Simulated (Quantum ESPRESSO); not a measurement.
# Bands by layer and vacuum level of the (110) face of bcc K (4-atom slab), part 2 of 6

Wanted: the bands by layer, the work function or ionisation potential, and valence spectra of the (110) face of bcc K (4-atom slab).

Quantum ESPRESSO 7.5; DFT, PBEsol, plane waves, ultrasoft GBRV pseudopotentials, scalar-relativistic.

So far: Set-up; Relaxation.

### Step 3. Self-consistent run

The self-consistent run comes first.

The input, scf.in:

```
&control
  calculation = 'scf'
  prefix = 'pes'
  outdir = './tmp'
  pseudo_dir = './pp'
  tprnfor = .true.
/
&system
  ibrav = 0
  nat = 4
  ntyp = 1
  ecutwfc = 40.0
  ecutrho = 200.0
  occupations = 'smearing'
  nbnd = 34
  smearing = 'fd'
  degauss = 0.00367
/
&electrons
  conv_thr = 2.4e-08
  mixing_beta = 0.3
  electron_maxstep = 120
  mixing_mode = 'local-TF'
/
ATOMIC_SPECIES
K 39.0983 k_pbesol_v1.4.uspp.F.UPF
CELL_PARAMETERS angstrom
 4.524982670 0.000000000 0.000000000
 -6.033308710 4.266194380 0.000000000
 0.000000000 0.000000000 24.083898970
ATOMIC_POSITIONS crystal
K 0.999999700 1.000000000 0.730110120
K 0.999999800 0.500000000 0.576703360
K 0.999999700 1.000000000 0.423296620
K 0.999999800 0.500000000 0.269889860
K_POINTS automatic
14 14 1 0 0 0
```

Launch:

```console
> OMP_NUM_THREADS=1 mpirun -n 4 pw.x -nk 4 -in scf.in > scf.out
```

The log of the run:

```text
[banner, memory and clock lines left out]
Program PWSCF v.7.5 starts

          URL

     Message from routine setup:
     using ibrav=0 with symmetry is DISCOURAGED, use correct ibrav instead

     G-vector sticks info

     bravais-lattice index     =            0
     lattice parameter (alat)  =       8.5510  a.u.
     unit-cell volume          =    3137.4799 (a.u.)^3
     number of atoms/cell      =            4
     number of atomic types    =            1
     number of electrons       =        36.00
     number of Kohn-Sham states=           34
     kinetic-energy cutoff     =      40.0000  Ry
     charge density cutoff     =     200.0000  Ry
     scf convergence threshold =      2.4E-08
     mixing beta               =       0.3000
     number of iterations used =            8  local-TF  mixing
     Exchange-correlation= SLA  PW   PSX  PSC
                           (   1   4  10   8   0   0   0)

     celldm(1)=   8.550978  celldm(2)=   0.000000  celldm(3)=   0.000000
     celldm(4)=   0.000000  celldm(5)=   0.000000  celldm(6)=   0.000000

     crystal axes: (cart. coord. in units of alat)
               a(1) = (   1.000000   0.000000   0.000000 )
               a(2) = (  -1.333333   0.942809   0.000000 )
               a(3) = (   0.000000   0.000000   5.322429 )

     reciprocal axes: (cart. coord. in units 2 pi/alat)
               b(1) = (  1.000000  1.414213 -0.000000 )
               b(2) = (  0.000000  1.060660  0.000000 )
               b(3) = (  0.000000 -0.000000  0.187884 )

     PseudoPot. # 1 for K  read from file:
     ./pp/k_pbesol_v1.4.uspp.F.UPF
     Pseudo is Ultrasoft + core correction, Zval =  9.0
     Generated by new atomic code, or converted to UPF format
     Using radial grid of  841 points,  6 beta functions with:
                l(1) =   0
                l(2) =   0
                l(3) =   1
                l(4) =   1
                l(5) =   2
                l(6) =   2
     Q(r) pseudized with  6 coefficients,  rinner =    1.500   1.500   1.500
                                                       1.500   1.500

     atomic species   valence    mass     pseudopotential
     K                 9.00    39.09830     K ( 1.00)

      4 Sym. Ops., with inversion, found ( 2 have fractional translation)

   Cartesian axes

     site n.     atom                  positions (alat units)
         1        K      tau(   1) = (  -0.3333333   0.9428090   3.8859593  )
         2        K      tau(   2) = (   0.3333333   0.4714045   3.0694627  )
         3        K      tau(   3) = (  -0.3333333   0.9428090   2.2529662  )
         4        K      tau(   4) = (   0.3333333   0.4714045   1.4364696  )

     number of k points=   100  Fermi-Dirac smearing, width (Ry)=  0.0037

     Number of k-points >= 100: set verbosity='high' to print them.

     Dense  grid:   149973 G-vectors     FFT dimensions: (  40,  64, 216)

     Smooth grid:   107141 G-vectors     FFT dimensions: (  36,  60, 192)

     Initial potential from superposition of free atoms

     starting charge      33.9853, renormalised to      36.0000

     negative rho (up, down):  1.115E-04 0.000E+00
     Starting wfcs are   32 randomized atomic wfcs +    2 random wfcs

     per-process dynamical memory:   292.7 Mb

     Self-consistent Calculation

     iteration #  1     ecut=    40.00 Ry     beta= 0.30
     Davidson diagonalization with overlap
     ethr =  1.00E-02,  avg # of iterations = 10.3

     negative rho (up, down):  3.140E-03 0.000E+00

     total energy              =    -227.92378057 Ry
     estimated scf accuracy    <       0.91173144 Ry

     iteration #  2     ecut=    40.00 Ry     beta= 0.30
     Davidson diagonalization with overlap
     ethr =  2.53E-03,  avg # of iterations =  1.1

     negative rho (up, down):  2.223E-02 0.000E+00

     total energy              =    -227.52224357 Ry
     estimated scf accuracy    <       0.61865488 Ry

     iteration #  3     ecut=    40.00 Ry     beta= 0.30
     Davidson diagonalization with overlap
     ethr =  1.72E-03,  avg # of iterations =  2.0

     negative rho (up, down):  2.296E-02 0.000E+00

     total energy              =    -227.66088306 Ry
     estimated scf accuracy    <       0.05837007 Ry

     iteration #  4     ecut=    40.00 Ry     beta= 0.30
     Davidson diagonalization with overlap
     c_bands:  1 eigenvalues not converged
     ethr =  1.62E-04,  avg # of iterations = 13.2

     negative rho (up, down):  2.852E-02 0.000E+00

     total energy              =    -227.65679654 Ry
     estimated scf accuracy    <       0.04182374 Ry

     iteration #  5     ecut=    40.00 Ry     beta= 0.30
     Davidson diagonalization with overlap
     ethr =  1.16E-04,  avg # of iterations =  2.0

     negative rho (up, down):  2.761E-02 0.000E+00

     total energy              =    -227.65462672 Ry
     estimated scf accuracy    <       0.01026217 Ry

     iteration #  6     ecut=    40.00 Ry     beta= 0.30
     Davidson diagonalization with overlap
     c_bands:  2 eigenvalues not converged
     c_bands:  1 eigenvalues not converged
     ethr =  2.85E-05,  avg # of iterations = 12.1

     negative rho (up, down):  1.495E-02 0.000E+00

     total energy              =    -227.65716318 Ry
     estimated scf accuracy    <       0.00220306 Ry

     iteration #  7     ecut=    40.00 Ry     beta= 0.30
     Davidson diagonalization with overlap
     c_bands:  1 eigenvalues not converged
     c_bands:  1 eigenvalues not converged
     c_bands:  2 eigenvalues not converged
     c_bands:  1 eigenvalues not converged
     c_bands:  1 eigenvalues not converged
     c_bands:  1 eigenvalues not converged
     c_bands:  2 eigenvalues not converged
     c_bands:  2 eigenvalues not converged
     ethr =  6.12E-06,  avg # of iterations = 15.2

     negative rho (up, down):  4.418E-03 0.000E+00

     total energy              =    -227.65525197 Ry
     estimated scf accuracy    <       0.00277059 Ry

     iteration #  8     ecut=    40.00 Ry     beta= 0.30
     Davidson diagonalization with overlap
     ethr =  6.12E-06,  avg # of iterations =  9.3

     negative rho (up, down):  5.964E-08 0.000E+00

     total energy              =    -227.65587222 Ry
     estimated scf accuracy    <       0.00161256 Ry

     iteration #  9     ecut=    40.00 Ry     beta= 0.30
     Davidson diagonalization with overlap
     c_bands:  1 eigenvalues not converged
     ethr =  4.48E-06,  avg # of iterations =  8.3

     negative rho (up, down):  3.526E-04 0.000E+00

     total energy              =    -227.65580267 Ry
     estimated scf accuracy    <       0.00041059 Ry

     iteration # 10     ecut=    40.00 Ry     beta= 0.30
     Davidson diagonalization with overlap
     c_bands:  1 eigenvalues not converged
     c_bands:  2 eigenvalues not converged
     c_bands:  2 eigenvalues not converged
     c_bands:  1 eigenvalues not converged
     c_bands:  2 eigenvalues not converged
     c_bands:  2 eigenvalues not converged
     c_bands:  2 eigenvalues not converged
     c_bands:  2 eigenvalues not converged
     c_bands:  1 eigenvalues not converged
     ethr =  1.14E-06,  avg # of iterations = 14.8

     negative rho (up, down):  4.307E-04 0.000E+00

     total energy              =    -227.65598450 Ry
     estimated scf accuracy    <       0.00023112 Ry

     iteration # 11     ecut=    40.00 Ry     beta= 0.30
     Davidson diagonalization with overlap
     ethr =  6.42E-07,  avg # of iterations =  2.8

     total energy              =    -227.65592694 Ry
     estimated scf accuracy    <       0.00009806 Ry

     iteration # 12     ecut=    40.00 Ry     beta= 0.30
     Davidson diagonalization with overlap
     ethr =  2.72E-07,  avg # of iterations =  2.0

     total energy              =    -227.65595044 Ry
     estimated scf accuracy    <       0.00000092 Ry

     iteration # 13     ecut=    40.00 Ry     beta= 0.30
     Davidson diagonalization with overlap
     ethr =  2.56E-09,  avg # of iterations =  7.9

     negative rho (up, down):  2.565E-08 0.000E+00

     total energy              =    -227.65595311 Ry
     estimated scf accuracy    <       0.00000078 Ry

     iteration # 14     ecut=    40.00 Ry     beta= 0.30
     Davidson diagonalization with overlap
     ethr =  2.17E-09,  avg # of iterations =  1.8

     negative rho (up, down):  4.176E-08 0.000E+00

     total energy              =    -227.65595284 Ry
     estimated scf accuracy    <       0.00000067 Ry

     iteration # 15     ecut=    40.00 Ry     beta= 0.30
     Davidson diagonalization with overlap
     ethr =  1.87E-09,  avg # of iterations =  2.0

     negative rho (up, down):  2.331E-08 0.000E+00

     total energy              =    -227.65595303 Ry
     estimated scf accuracy    <       0.00000028 Ry

     iteration # 16     ecut=    40.00 Ry     beta= 0.30
     Davidson diagonalization with overlap
     ethr =  7.84E-10,  avg # of iterations =  2.0

     negative rho (up, down):  1.649E-08 0.000E+00

     End of self-consistent calculation

     Number of k-points >= 100: set verbosity='high' to print the bands.

     the Fermi energy is     0.2864 ev

!    total energy              =    -227.65595309 Ry
     estimated scf accuracy    <          4.3E-09 Ry
     smearing contrib. (-TS)   =      -0.00198359 Ry
     internal energy E=F+TS    =    -227.65396950 Ry

     The total energy is F=E-TS. E is the sum of the following terms:
     one-electron contribution =    -438.94507966 Ry
     hartree contribution      =     218.72708379 Ry
     xc contribution           =     -35.31342562 Ry
     ewald contribution        =      27.87745199 Ry

     convergence has been achieved in  16 iterations

     negative rho (up, down):  1.649E-08 0.000E+00

     Forces acting on atoms (cartesian axes, Ry/au):

     atom    1 type  1   force =     0.00000000    0.00000000   -0.00061344
     atom    2 type  1   force =     0.00000000    0.00000000    0.00040919
     atom    3 type  1   force =     0.00000000    0.00000000   -0.00040919
     atom    4 type  1   force =     0.00000000    0.00000000    0.00061344

     Total force =     0.001043     Total SCF correction =     0.000111
     SCF correction compared to forces is large: reduce conv_thr to get better values

     XML data file, charge density, pseudopotentials, collected wavefunctions

                                        0.00s GPU  (    3148 calls)
```

Run time: 10 min. Hardware: 4 MPI ranks of Arm Neoverse V1, shared host.

This step gave:

```
free energy  : -3097.4170 eV
Fermi energy : 0.2864 eV
```

### Step 4. Planar potential and vacuum level

pp.x writes the bare plus Hartree potential and average.x takes its planar mean, whose flat part in the vacuum is the vacuum level.

The input, pp.in:

```
&inputpp
  prefix = 'pes'
  outdir = './tmp'
  filplot = 'v.dat'
  plot_num = 11
/
```

The input, average.in:

```
1
v.dat
1.0
400
3
3.779
```

Launch:

```console
> OMP_NUM_THREADS=1 pp.x -in pp.in > pp.out
> OMP_NUM_THREADS=1 average.x < average.in > average.out
```

The log of the run:

```text
[banner, memory and clock lines left out]
Program POST-PROC v.7.5 starts

          URL

     ./tmp/pes.save/

     IMPORTANT: XC functional enforced from input :
     Exchange-correlation= PBESOL
                           (   1   4  10   8   0   0   0)
     Any further DFT definition will be discarded
     Please, verify this is what you really want

     G-vector sticks info

     negative rho (up, down):  1.649E-08 0.000E+00

     Calling punch_plot, plot_num =  11
     Writing data to file  v.dat
     Message from routine chdens:
     namelist plot not found or invalid, exiting
```

The job ended after 2.6 s (1 MPI rank).

Numbers from this step:

- work function, upper face: 2.416 eV
- work function, lower face: 2.416 eV

From the Fermi level. The planar mean, electrostatic potential by z:

| z (Å) | planar mean, electrostatic potential (eV) |
| --- | --- |
| 0 | 2.42 |
| 1 | 2.41 |
| 2 | 2.41 |
| 3 | 2.37 |
| 4 | 2.16 |
| 5 | 1.34 |
| 6 | -3.34 |
| 7 | -3.12 |
| 8 | 1.72 |
| 9 | 1.17 |
| 10 | -6.81 |
| 11 | -0.256 |
| 12 | 1.88 |
| 13 | 0.179 |
| 14 | -7.42 |
| 15 | 0.955 |
| 16 | 1.80 |
| 17 | -2.12 |
| 18 | -4.40 |
| 19 | 1.21 |
| 20 | 2.13 |
| 21 | 2.36 |
| 22 | 2.41 |
| 23 | 2.41 |
| 24 | 2.42 |

[end of part 2 of 6]

[Logs are printed without paths, hosts, clocks, repeated set-up lines and the standing remarks that a program may print on its own settings, such as how far it seeks lower states.]

[Hosts, paths, dates, database ids (printed as entryN), source tags and the programs' standing remarks are cut or masked in the printed files.]

[Maps of the electrostatic potential energy from the unnamed code leave out the sawtooth potential of an applied field or a dipole correction, so their vacuum need not be flat; work functions include it.]
